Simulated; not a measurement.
# NMR shift of metallic ZrW2 from a Zeeman field

Aim: the contact shift that conduction electrons give to the nuclei of ZrW2, and how far it is converged.

Main program and level: unnamed code; DFT, PBE, plane-wave PAW, default files (PAW set soft_2), collinear spin, scalar-relativistic.

## Step 1: Set-up

The structure is cubic, space group Fd-3m (No. 227). Conventional cell: a = 7.630 Å, b = 7.630 Å, c = 7.630 Å, α = 90.00°, β = 90.00°, γ = 90.00°. Nearest to W lie 6 W at 2.70 Å and 6 Zr at 3.16 Å. Zr has 12 W at 3.16 Å and 4 Zr at 3.30 Å nearest. Farther neighbours are not listed.

The cell is an entry of the Crystallography Open Database; it need not be the form that is stable at ambient conditions.

## Step 2: Applying a field to the spins

A field acting on the spins alone polarises the electrons at the Fermi level, and through exchange the cores. The spin density that this leaves at a nucleus gives the contact field (2μ₀/3) μB ρ_s, and its ratio to B is the isotropic contact shift K; the spin-dipolar anisotropy is not included. The field, 300 T, is far above laboratory fields so that the moment stands clear of numerical noise; it splits the spins by 35 meV, against a smearing of 100 meV. The net moment comes from states near the Fermi level, so the mesh must be dense.

The input, input.yaml:

```yaml
crystal:
  lattice:
    - [0.0, 3.815, 3.815]
    - [3.815, 0.0, 3.815]
    - [3.815, 3.815, 0.0]
  atoms:
    - { symbol: W, position: [0.125, 0.625, 0.125] }
    - { symbol: W, position: [0.125, 0.125, 0.625] }
    - { symbol: W, position: [0.625, 0.125, 0.125] }
    - { symbol: W, position: [0.125, 0.125, 0.125] }
    - { symbol: Zr, position: [0.75, 0.75, 0.75] }
    - { symbol: Zr, position: [0.5, 0.5, 0.5] }
kpoints:
  mp_grid: { grid: [8, 8, 8] }
scf:
  lower_state_search: "off"
  occupations: { method: fermi_dirac, width: 0.1 }
  convergence: { dr2_threshold: 1.0e-10 }
hamiltonian:
  xc: pbe
output:
  efg: { contact_densities: true, quadrupole_moments_barn: { Zr: -0.176 } }
  forces: false
  dos: { de: 0.02 }
  write_density: true
  write_potential: true
  elf: true
  volumetric_format: npy
magnetization:
  spin_polarized: true
  magnetic_field: 300
```

Launch:

```
dft run input.yaml --threads 4 --pin off --max-ram 8192MiB --backend cpu --events-out ev --progress --plain --runs-dir out
```

Numbers of over 12 decimals in the logs are rounded to 6 here.

The program printed:

```text
[a pick of lines, long numbers rounded; other set-up, energy and force rows are left out]
Functional definition: PBE
Basis set: ecut = 420 eV, 2109 PW (Γ)
Symmetry: 48 space group operations
k-points: 29 of 512
SCF iter   1: F=—  HF=-49914.605465 eV  |F-HF|=—  |Δ(HF+E_count)|=         —  Δρ=5.88e-2 (↑5.87e-2 ↓5.88e-2)  dr2=4.52e1  dr2_m=7.43e-5  M=0.050 μB ∫|m|=0.050 μB  β_m=1.00  ethr=3.10e-3  ⟨swp⟩=4.9  Hψ=11150  notcnv=0  defer=6
preconditioner: auto → Kerker (q_TF=auto, 2.583 Å⁻¹)  [metal: Δε(μ)=0.024 eV  Ē_g=5.502 eV  σ=0.100 eV  W_gap=0.06  n_scr=26 (ndim 8)  ℏωp=19.9 eV  f_vac=0.000  D(μ)=2.85/eV (n_scr^D=14)]
SCF iter   2: F=—  HF=-49909.447721 eV  |F-HF|=—  |Δ(HF+E_count)|=    5.16e0  Δρ=3.03e-2 (↑3.03e-2 ↓3.03e-2)  dr2=9.88e0  dr2_m=3.82e-6  M=0.046 μB ∫|m|=0.046 μB  β_m=0.30  ethr=3.10e-3  ⟨swp⟩=3.1  Hψ=5674  notcnv=0  defer=222
SCF iter   3: F=—  HF=-49900.134006 eV  |F-HF|=—  |Δ(HF+E_count)|=    9.31e0  Δρ=4.39e-2 (↑4.25e-2 ↓4.39e-2)  dr2=7.01e-2  dr2_m=1.87e0  M=8.551 μB ∫|m|=8.551 μB  ethr=3.10e-3  ⟨swp⟩=3.2  Hψ=5773  notcnv=0  defer=218
SCF iter   4: F=—  HF=-49906.252839 eV  |F-HF|=—  |Δ(HF+E_count)|=         —  Δρ=4.06e-2 (↑4.06e-2 ↓3.54e-2)  dr2=2.82e-1  dr2_m=1.40e0  M=1.419 μB ∫|m|=1.419 μB  β_m=0.30  ethr=8.76e-5  ⟨swp⟩=2.8  Hψ=6823  notcnv=0  defer=176
SCF iter   5: F=—  HF=-49906.970296 eV  |F-HF|=—  |Δ(HF+E_count)|=   7.17e-1  Δρ=3.04e-2 (↑3.04e-2 ↓2.63e-2)  dr2=1.73e-1  dr2_m=7.77e-1  M=1.025 μB ∫|m|=1.025 μB  β_m=0.30  ethr=8.76e-5  ⟨swp⟩=2.0  Hψ=4215  notcnv=0  defer=176
SCF iter   6: F=—  HF=-49907.371273 eV  |F-HF|=—  |Δ(HF+E_count)|=   4.01e-1  Δρ=2.07e-2 (↑2.01e-2 ↓2.07e-2)  dr2=5.43e-3  dr2_m=4.23e-1  M=0.753 μB ∫|m|=0.753 μB  β_m=0.30  ethr=8.76e-5  ⟨swp⟩=2.0  Hψ=5913  notcnv=0  defer=176
SCF iter   7: F=—  HF=-49907.592421 eV  |F-HF|=—  |Δ(HF+E_count)|=   2.21e-1  Δρ=1.53e-2 (↑1.50e-2 ↓1.53e-2)  dr2=1.67e-3  dr2_m=2.33e-1  M=0.558 μB ∫|m|=0.558 μB  β_m=0.30  ethr=6.79e-6  ⟨swp⟩=1.6  Hψ=4171  notcnv=0  defer=174
SCF iter   8: F=—  HF=-49907.718796 eV  |F-HF|=—  |Δ(HF+E_count)|=   1.26e-1  Δρ=1.13e-2 (↑1.13e-2 ↓1.11e-2)  dr2=1.43e-3  dr2_m=1.27e-1  M=0.422 μB ∫|m|=0.423 μB  β_m=0.30  ethr=2.09e-6  ⟨swp⟩=2.0  Hψ=5220  notcnv=0  defer=174
SCF iter   9: F=—  HF=-49907.788225 eV  |F-HF|=—  |Δ(HF+E_count)|=   6.94e-2  Δρ=8.31e-3 (↑8.31e-3 ↓8.16e-3)  dr2=8.66e-4  dr2_m=6.89e-2  M=0.327 μB ∫|m|=0.328 μB  β_m=0.65  ethr=1.78e-6  ⟨swp⟩=2.5  Hψ=5000  notcnv=0  defer=174
SCF iter  10: F=—  HF=-49907.875707 eV  |F-HF|=—  |Δ(HF+E_count)|=   8.75e-2  Δρ=3.62e-4 (↑3.62e-4 ↓3.07e-4)  dr2=5.59e-5  dr2_m=1.08e-4  M=0.062 μB ∫|m|=0.063 μB  β_m=0.82  ethr=1.08e-6  ⟨swp⟩=2.4  Hψ=5572  notcnv=0  defer=174
SCF iter  11: F=—  HF=-49907.875887 eV  |F-HF|=—  |Δ(HF+E_count)|=         —  Δρ=2.53e-4 (↑2.28e-4 ↓2.53e-4)  dr2=1.63e-5  dr2_m=5.77e-5  M=0.046 μB ∫|m|=0.046 μB  β_m=0.82  ethr=6.99e-8  ⟨swp⟩=4.4  Hψ=7608  notcnv=0  defer=26
SCF iter  12: F=—  HF=-49907.875951 eV  |F-HF|=—  |Δ(HF+E_count)|=   6.37e-5  Δρ=7.41e-5 (↑7.41e-5 ↓6.89e-5)  dr2=2.28e-6  dr2_m=4.95e-6  M=0.052 μB ∫|m|=0.052 μB  β_m=0.91  ethr=2.04e-8  ⟨swp⟩=2.1  Hψ=4556  notcnv=0  defer=26
SCF iter  13: F=—  HF=-49907.875957 eV  |F-HF|=—  |Δ(HF+E_count)|=   5.73e-6  Δρ=1.94e-5 (↑1.20e-5 ↓1.94e-5)  dr2=1.88e-6  dr2_m=1.23e-7  M=0.054 μB ∫|m|=0.054 μB  β_m=0.86  ethr=2.85e-9  ⟨swp⟩=2.0  Hψ=4695  notcnv=0  defer=26
SCF iter  14: F=—  HF=-49907.875957 eV  |F-HF|=—  |Δ(HF+E_count)|=   2.11e-8  Δρ=3.23e-6 (↑3.23e-6 ↓3.18e-6)  dr2=4.88e-9  dr2_m=9.04e-9  M=0.054 μB ∫|m|=0.054 μB  β_m=0.93  ethr=2.35e-9  ⟨swp⟩=2.0  Hψ=3675  notcnv=0  defer=26
SCF iter  15: F=—  HF=-49907.875957 eV  |F-HF|=—  |Δ(HF+E_count)|=   2.54e-8  Δρ=5.56e-7 (↑5.56e-7 ↓5.17e-7)  dr2=3.59e-11  dr2_m=2.81e-10  M=0.054 μB ∫|m|=0.054 μB  β_m=0.96  ethr=1.00e-12  ⟨swp⟩=6.4  Hψ=12670  notcnv=0
SCF iter  16: F=-49907.875957 eV  HF=-49907.875957 eV  |F-HF|=2.18e-11  |Δ(HF+E_count)|=  9.90e-10  Δρ=1.30e-7 (↑1.10e-7 ↓1.30e-7)  dr2=3.38e-12  dr2_m=1.38e-11  M=0.054 μB ∫|m|=0.054 μB  β_m=0.98  ethr=1.00e-12  ⟨swp⟩=3.1  Hψ=6728  notcnv=0
SCF iter  17: F=-49907.875957 eV  HF=-49907.875957 eV  |F-HF|=0.00e0  |Δ(HF+E_count)|=  3.64e-11  Δρ=1.70e-8 (↑1.70e-8 ↓1.34e-8)  dr2=2.94e-13  dr2_m=1.74e-13  M=0.054 μB ∫|m|=0.054 μB  ethr=1.00e-12  ⟨swp⟩=1.0  Hψ=6533  notcnv=0
SCF converged after 17 iterations
Magnetization: 0.0542 μB (40.0271 up, 39.9729 down)
Absolute magnetization: 0.0542 μB (∫|ρ↑−ρ↓|, with the PAW one-centre terms)
Per-site moments (μB) at R_I (Å): [(0.00594109, 1.112765), (0.00594109, 1.112765), (0.00594109, 1.112765), (0.00594109, 1.112765), (0.00463922, 1.304833), (0.00463922, 1.304833)]
Free energy (F): -49907.875957 eV
Fermi energy:    18.201560 eV
--- PAW observables at the nuclei: V_zz in 10²¹ V/m², potentials from the cell's mean, atoms counted from 1 ---
  atom   1  W  V_zz =   -12.950707   η = 0.0000   by run symmetry: allowed
            electrostatic potential = -14815.685426 V   contact ρ = 8822163.746439 e/Å³   contact ρ_s (e/Å³): all electrons +0.044580, valence +0.039034
  atom   2  W  V_zz =   -12.950707   η = 0.0000   by run symmetry: allowed
            electrostatic potential = -14815.685426 V   contact ρ = 8822163.746439 e/Å³   contact ρ_s (e/Å³): all electrons +0.044580, valence +0.039034
  atom   3  W  V_zz =   -12.950707   η = 0.0000   by run symmetry: allowed
            electrostatic potential = -14815.685426 V   contact ρ = 8822163.746439 e/Å³   contact ρ_s (e/Å³): all electrons +0.044580, valence +0.039034
  atom   4  W  V_zz =   -12.950707   η = 0.0000   by run symmetry: allowed
            electrostatic potential = -14815.685426 V   contact ρ = 8822163.746439 e/Å³   contact ρ_s (e/Å³): all electrons +0.044580, valence +0.039034
  atom   5  Zr V_zz =    +0.000000   η = 0.0000   by run symmetry: forbidden   C_q = -0.0000 MHz
            electrostatic potential = -5935.509804 V   contact ρ = 490526.870793 e/Å³   contact ρ_s (e/Å³): all electrons -0.010676, valence -0.007664
  atom   6  Zr V_zz =    +0.000000   η = 0.0000   by run symmetry: forbidden   C_q = -0.0000 MHz
            electrostatic potential = -5935.509804 V   contact ρ = 490526.870793 e/Å³   contact ρ_s (e/Å³): all electrons -0.010676, valence -0.007664
--- Band table (eV; the first three rows and the last of 58) ---
  k-point 0 ↑: bands = ["-55.2850", "-55.1405", "-55.1405", "-55.1405", "-30.1994", "-30.1348", "-20.5703", "-19.8648", "-19.8648", "-19.8648", "-19.6469", "-19.6469", "-19.0906", "-19.0906", "-19.0906", "-18.8985", "-18.8985", "-18.8985", "-8.3131", "-8.3131", "-8.3131", "-8.0977", "-8.0977", "-8.0977", "10.2756", "12.8261", "13.8565", "13.8565", "13.8565", "15.4082", "15.4082", "15.4082", "15.8253", "15.8253", "17.5412", "17.5412", "18.3163", "18.3163", "18.3163", "19.3110", "19.3110", "19.3110", "19.9240", "19.9240", "20.6567", "20.6567", "20.6567", "20.8730", "21.9430", "21.9430", "21.9430", "23.5690", "23.5690", "24.8888", "24.8888", "24.8888"]
  k-point 1 ↑: bands = ["-55.2809", "-55.1446", "-55.1405", "-55.1405", "-30.1977", "-30.1366", "-20.5339", "-19.8542", "-19.8480", "-19.8480", "-19.6384", "-19.6384", "-19.1114", "-19.1114", "-19.0906", "-18.9540", "-18.9060", "-18.9060", "-8.3144", "-8.3144", "-8.3087", "-8.1042", "-8.0957", "-8.0957", "10.4607", "12.9642", "13.9261", "13.9474", "13.9474", "15.2418", "15.4598", "15.4598", "15.8967", "15.8967", "17.5528", "17.5528", "18.0423", "18.1728", "18.1728", "19.2802", "19.3237", "19.3237", "19.8660", "19.8660", "20.3487", "20.6121", "20.6818", "20.6818", "21.9537", "21.9537", "22.3060", "23.3500", "23.3500", "24.2217", "24.2217", "24.7806"]
  k-point 2 ↑: bands = ["-55.2700", "-55.1558", "-55.1405", "-55.1405", "-30.1931", "-30.1416", "-20.4400", "-19.8145", "-19.8094", "-19.8094", "-19.6047", "-19.6047", "-19.1771", "-19.1771", "-19.1075", "-19.0905", "-18.9197", "-18.9197", "-8.3175", "-8.3175", "-8.3034", "-8.1140", "-8.0909", "-8.0909", "10.9689", "13.2889", "14.1573", "14.1762", "14.1762", "14.8695", "15.6193", "15.6193", "16.1087", "16.1087", "17.3803", "17.4791", "17.4791", "17.8803", "17.8803", "18.9947", "19.3574", "19.3574", "19.5707", "19.6522", "19.6522", "20.5087", "20.7990", "20.7990", "21.8649", "21.8649", "22.6672", "23.0770", "23.0770", "23.3482", "23.3482", "23.7333"]
  k-point 28 ↓: bands = ["-55.1755", "-55.1755", "-55.1029", "-55.1029", "-30.1307", "-30.1307", "-19.9344", "-19.9344", "-19.6224", "-19.6224", "-19.4181", "-19.4181", "-19.4034", "-19.4034", "-19.1700", "-19.1700", "-18.9984", "-18.9984", "-8.3113", "-8.3113", "-8.1670", "-8.1670", "-8.0267", "-8.0267", "13.4193", "13.4193", "14.6517", "14.6517", "15.5744", "15.5744", "15.6036", "15.6036", "16.1658", "16.1658", "16.5361", "16.5361", "17.3865", "17.3865", "17.4342", "17.4342", "18.0551", "18.0551", "19.2719", "19.2719", "20.8459", "20.8459", "21.0787", "21.0787", "21.5652", "21.5652", "22.4440", "22.4440", "22.6805", "22.6805", "22.9693", "22.9693"]
```

The job ended after 17 s (4 threads of Arm Neoverse V1, shared host; peak memory 0.71 GiB).

The moment is 0.0542 μB a cell, a spin susceptibility of 16.8 × 10⁻⁶ emu per mole of atoms. With 7.769 T for 1 e/Å³:

```csv
site,nucleus,contact shift (ppm),from valence states,rest (mostly cores)
W,183W,1150,1010,144
Zr,91Zr,-276,-198,-78
```

The split depends on the files: semicore shells that they treat as valence count in the first part.

## Step 3: Is the response linear?

The shift is a ratio that holds only while the moment grows in step with the field, so the field is doubled.

input.yaml, as its differences from that of step 2:

```diff
@@ -23,9 +23,4 @@
   forces: false
-  dos: { de: 0.02 }
-  write_density: true
-  write_potential: true
-  elf: true
-  volumetric_format: npy
 magnetization:
   spin_polarized: true
-  magnetic_field: 300
+  magnetic_field: 600
```

The program printed:

```text
[a pick of lines, long numbers rounded; other set-up, energy and force rows are left out]
[...]
Basis set: ecut = 420 eV, 2109 PW (Γ)
Symmetry: 48 space group operations
k-points: 29 of 512
[...]
SCF converged after 17 iterations
Magnetization: 0.1084 μB (40.0542 up, 39.9458 down)
Absolute magnetization: 0.1084 μB (∫|ρ↑−ρ↓|, with the PAW one-centre terms)
Per-site moments (μB) at R_I (Å): [(0.011883, 1.112765), (0.011883, 1.112765), (0.011883, 1.112765), (0.011883, 1.112765), (0.0092655, 1.304833), (0.0092655, 1.304833)]
Free energy (F): -49907.877369 eV
Fermi energy:    18.202808 eV
[...]
atom   1  W  V_zz =   -12.964038   η = 0.0000   by run symmetry: allowed
[...]
atom   2  W  V_zz =   -12.964038   η = 0.0000   by run symmetry: allowed
[...]
atom   3  W  V_zz =   -12.964038   η = 0.0000   by run symmetry: allowed
[...]
atom   4  W  V_zz =   -12.964038   η = 0.0000   by run symmetry: allowed
[...]
atom   5  Zr V_zz =    -0.000000   η = 0.0000   by run symmetry: forbidden   C_q = +0.0000 MHz
[...]
atom   6  Zr V_zz =    -0.000000   η = 0.0000   by run symmetry: forbidden   C_q = +0.0000 MHz
[...]
```

Elapsed: 17 s, on 4 threads; peak memory 0.67 GiB; 56 s of CPU time.

The moment goes from 0.0542 to 0.108 μB, a factor of 2.00, and the shift of W from 1150 to 1150 ppm. The response is linear on all sites, to 3 % of the larger of shift and valence part or 3 ppm; the largest move is -2 ppm, on W.

## Step 4: Other settings

Each row names what differs in the settings from the first run, the PAW files staying the same unless named (PBE, default files (PAW set soft_2), mesh 8×8×8, fermi dirac smearing of 0.1 eV, cutoff 420 eV, 300 T). Shifts in ppm; times on 4 threads of Arm Neoverse V1, shared host.

```csv
run,time,χ_s (10⁻⁶ emu/mol),W,Zr
first run,17 s,16.8,1150,-276
cold 0.1 eV,15 s,23.7,2920,-388
LDA,15 s,16.8,1440,-247
mesh 6×6×6,10 s,20.1,944,-396
```

## Step 5: What came out

| Item | Value |
| --- | --- |
| 183W contact shift | 1150 ppm |
| 91Zr contact shift | -276 ppm |
| spin susceptibility | 16.8 × 10⁻⁶ emu per mole of atoms |

What this shows: The spin part of the Knight shift is 1150 ppm on W and -276 ppm on Zr in the first run. For its size, with shifts under 60 ppm counted as 60, W moves most with the settings. Another form of smearing at the same width (cold) changes the shift of W by +153 %; it is narrower in effect than Fermi-Dirac smearing, so mesh noise enters. No row of the table has a finer mesh on this cell, so the value may still hold a sampling error; the coarser mesh 6×6×6 differs by -18 % on W. Another functional changes the shift of W by +25 % (LDA). Over the rows of this table on the first cell the shift spans 944 to 2920 ppm on W and -396 to -247 ppm on Zr. 1 further run of this session (failed, refused or on trial settings) is not shown. The orbital shift is left out; on d- and f-block metals such as W and Zr it can be large. Spin-orbit coupling is missing.

[Logs are printed without paths, hosts, clocks, repeated set-up lines and the standing remarks that a program may print on its own settings, such as how far it seeks lower states.]

[Hosts, paths, dates, database ids (printed as entryN), source tags and the programs' standing remarks are cut or masked in the printed files.]
